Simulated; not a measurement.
# ZnH2O2 (model structure) sheet: optical absorption, part 3 of 3

Wanted: the polarisability per area and the absorbance of a ZnH2O2 (model structure) sheet. The structure is a model built here, which may or may not match a known phase.

DFT, PBE, plane-wave PAW, default files, scalar-relativistic, independent-particle optical response without local fields.

So far. Step 3 (Ground state and bands): There is a gap, 2.37 eV on the path, so no carriers' term is needed.

### Step 5. Static response with local fields

A static field by perturbation theory: the induced potential is included, and the Born charges come with it.

This step: DFT, PBE, plane-wave PAW, default files, scalar-relativistic, static field response by perturbation theory with local fields.

input.yaml

```yaml
crystal:
  lattice:
    - [3.2377604802, -0.0248922568, 0.0]
    - [1.6399375588, 2.7918304666, 0.0]
    - [0.0, 0.0, 18.99]
  atoms:
    - { symbol: Zn, position: [0.3577933323, 0.2878436197, 0.5] }
    - { symbol: O, position: [0.0244717126, -0.0454879053, 0.5541185915] }
    - { symbol: O, position: [0.6911248573, 0.6211652394, 0.4458814085] }
    - { symbol: H, position: [0.0245269761, 0.9545639503, 0.6050471794] }
    - { symbol: H, position: [0.6910730017, 0.6211099759, 0.3949528206] }
  periodic: [true, true, false]
kpoints:
  mp_grid: { grid: [9, 9, 1] }
scf:
  occupations: { method: fixed }
hamiltonian:
  xc: pbe
  pseudopotentials: { kind: paw }
dielectric: {}
```

Launch:

```console
dft run input.yaml --threads 4 --pin off --max-ram 8192MiB --backend cpu --events-out ev --progress --plain --runs-dir out
```

Numbers of over 12 decimals in the logs are rounded to 6 here.

Output:

```text
[...]
Warning: crystal.symmetry: narrowed to the stabiliser of the run's FFT grids — unitary ops 4 → 1. A dielectric: run reduces its k-points by its symmetry operations and, unless it solves one direction alone, fills in the field directions that it does not solve by them, which is exact only for operations that map its FFT grids onto themselves: under any other, a row that it fills in would bear another direction's share of the grids' error, or an atom's Born charges a like atom's. Excluded: 3 operations. The run can therefore solve more perturbations, solve them on more k-points, or both, and cost more. [rest of the remark cut]
[...]
Crystal: 5 atoms, lattice volume = 288.560 Å³
Basis set: ecut = 420 eV, 5735 PW (Γ), exchange–correlation on 48×48×432 points (8 copies of the dense FFT grid, shifted against one another)
Bands: 18, of which v1, the nominal top of the filled ones, is band 13 counted from 1 (12 counted from 0)
Symmetry: 4 space group operations
k-points: 41 of 81 (irreducible under 1 space group operation, time reversal used)
[...]
SCF iter   1: F=—  HF=-4486.220119 eV  |F-HF|=—  |Δ(HF+E_count)|=         —  Δρ=1.27e-3  dr2=6.01e-3  ethr=1.77e-3  ⟨swp⟩=5.2  Hψ=3346  notcnv=0  defer=123
[...]
SCF iter   9: F=-4486.219427 eV  HF=-4486.219427 eV  |F-HF|=6.46e-11  |Δ(HF+E_count)|=   1.26e-8  Δρ=6.95e-8  dr2=1.05e-11  ethr=1.00e-12  ⟨swp⟩=12.3  Hψ=4521  notcnv=0
SCF 1 converged in 9 iterations: F = -4486.219427 eV  dr2 = 1.05e-11
[...]
DFPT response loops at Γ: preconditioner auto → none (the input reference at scf.mixing.eps_inf says where Resta's filter doesn't serve); β = 0.50; Broyden in place of MSR1
── the response to a field inside a basis, on 10×10×1 k-points: an SCF that follows is theirs, and a resumed run solves both again ──
Bands: 14, of which v1, the nominal top of the filled ones, is band 13 counted from 1 (12 counted from 0)
k-points: 50 of 100 (irreducible under 1 space group operation, time reversal used)
[...]
Eigensolver: Dense (50 Hₖ)
SCF iter   1: F=—  HF=-4486.222689 eV  |F-HF|=—  |Δ(HF+E_count)|=         —  Δρ=2.00e-4  dr2=2.80e-5  ethr=1.00e-1
[...]
SCF iter   4: F=-4486.222694 eV  HF=-4486.222694 eV  |F-HF|=2.24e-8  |Δ(HF+E_count)|=   2.38e-6  Δρ=3.42e-6  dr2=1.38e-8  ethr=1.99e-8
SCF 1 converged in 4 iterations: F = -4486.222694 eV  dr2 = 1.38e-8
[...]
SCF converged after 9 iterations
Free energy (F): -4486.219427 eV
[...]
Internal energy: -4486.219427 eV  (E = F + TS)
E sigma→0 (E₀):  -4486.219427 eV
Fermi energy:    -4.010487 eV
[...]
--- Band table (eV; the first three rows and the last of 41) ---
  k-point 0: bands = [... 9 lower, -4.9765, -4.9763, -4.0112, -4.0105, -1.6436 (-1.6436°), -0.8882 (-0.8882°), 0.1343, 0.2653, ... 1 higher]
  k-point 1: bands = [... 9 lower, -5.3994, -5.0679, -4.3087, -4.0282, -1.2400 (-1.2400°), -0.6524 (-0.6524°), 0.3917, 0.5027, ... 1 higher]
  k-point 2: bands = [... 9 lower, -6.1430, -5.3429, -4.9830, -4.0435, -0.3439 (-0.3439°), -0.0030 (-0.0030°), 1.1324, 1.2053, ... 1 higher]
  k-point 40: bands = [... 9 lower, -6.6524, -6.6056, -5.6371, -4.2450, 2.7084, 2.8617, 3.8102 (3.8102°), 3.9277, ... 1 higher]
  ° read free of the cell's end (the report's vacuum.weakly_bound_levels)
--- Dielectric response (ions clamped): 3 representative field directions + reference, inside a basis on a mesh of 100 k-points (Σ response iterations 18) ---
  ε∞ (high-frequency dielectric tensor):
        1.366830    -0.000009    -0.000007
       -0.000009     1.366841    -0.000004
       -0.000007    -0.000004     1.112680
  α∞ (the layer's polarisability for a field applied outside it; Å, Gaussian; ε∞ is over the cell's 31.779 Å):
        0.927685    -0.000023    -0.000018
       -0.000023     0.927712    -0.000010
       -0.000018    -0.000010     0.284960
  Born effective charges Z* (e; rows j = field, columns β = displacement):
    site 0:
         2.44542    0.00002    0.00011
         0.00002    2.44540    0.00006
         0.00002    0.00001    0.59069
    site 1:
        -1.49555    0.00009    0.00026
         0.00009   -1.49566    0.00015
         0.00008    0.00005   -0.32075
    site 2:
        -1.49555    0.00009    0.00026
         0.00009   -1.49566    0.00015
         0.00008    0.00005   -0.32075
    site 3:
         0.27284   -0.00010   -0.00031
        -0.00010    0.27296   -0.00018
        -0.00009   -0.00005    0.02540
    site 4:
         0.27284   -0.00010   -0.00031
        -0.00010    0.27296   -0.00018
        -0.00009   -0.00005    0.02540
  Z* charge neutrality: 3.310e-3 e pre-enforcement
  solved inside a basis spanned on kpoints, on 10×10×1 k-points, its susceptibility summed on 14×14×1: ε∞ is read to err by 2.2e-3, Z* by 1.5e-2 e (field_mesh: kpoints solves on kpoints); Z* is corrected for what the basis lacks
```

It took 23 s on 4 threads of Intel Xeon 6975P-C (Granite Rapids), shared host; peak memory 1.4 GiB; 84 s of CPU time.

Numbers from this step:

* static polarisability along x: 0.9277 Å

Polarisability per area with local fields (Å):

```
0.9277 0.0000 0.0000
0.0000 0.9277 0.0000
0.0000 0.0000 0.2850
```

Diagonal elements. Born, by row:

```
atom  Z*xx (e)  Z*yy (e)  Z*zz (e)
 Zn1     2.445     2.445     0.591
  O2    -1.496    -1.496    -0.321
  O3    -1.496    -1.496    -0.321
  H4     0.273     0.273     0.025
  H5     0.273     0.273     0.025
```

The principal values of the polarisability per area with local fields are 0.2850, 0.9277 and 0.9277 Å.

### Step 6. Summary of results

```json
{"gap on the path": "2.37 eV", "least direct gap on the path": "2.37 eV", "static polarisability along x": "0.940 Å", "onset (0.5 % absorbance, or the direct gap if higher)": "3.11 eV", "strongest absorbance peak": "14.2 eV", "peak absorbance": "11.4 %", "static polarisability along x (static response with local fields)": "0.928 Å"}
```

What this shows: At this level (PBE, independent particles) the ZnH2O2 sheet has a static in-plane polarisability of 0.94 Å (0.93 Å with local fields) and absorbs 0.0 % of green light at normal incidence. The gap on the path is direct, 2.37 eV. The absorbance passes 0.5 % only at 3.11 eV, 0.74 eV above the least direct gap: the lowest transitions are weak or forbidden for this polarisation, or few states take part. In the base run the highest peak of the absorbance is 11.4 % of normally incident light, at 14.24 eV (E ∥ x, up to 15 eV). With local fields and the functional's kernel the static response is 0.928 against 0.940 for independent particles (-1 %). In the base spectrum excitons and phonon-assisted transitions are missing, and so are local fields; PBE gaps are as a rule too small, which pulls the onset down and the polarisability up. In the base run ε includes the program's bounded estimate of what the bands above those summed add. In the base run the cell is 19.0 Å high, and the in-plane polarisability is (ε − 1) times that height over 4π; a run in another cell uses its own height.

[Logs are printed without paths, hosts, clocks, repeated set-up lines and the standing remarks that a program may print on its own settings, such as how far it seeks lower states.]

[Hosts, paths, dates, database ids (printed as entryN), source tags and the programs' standing remarks are cut or masked in the printed files.]
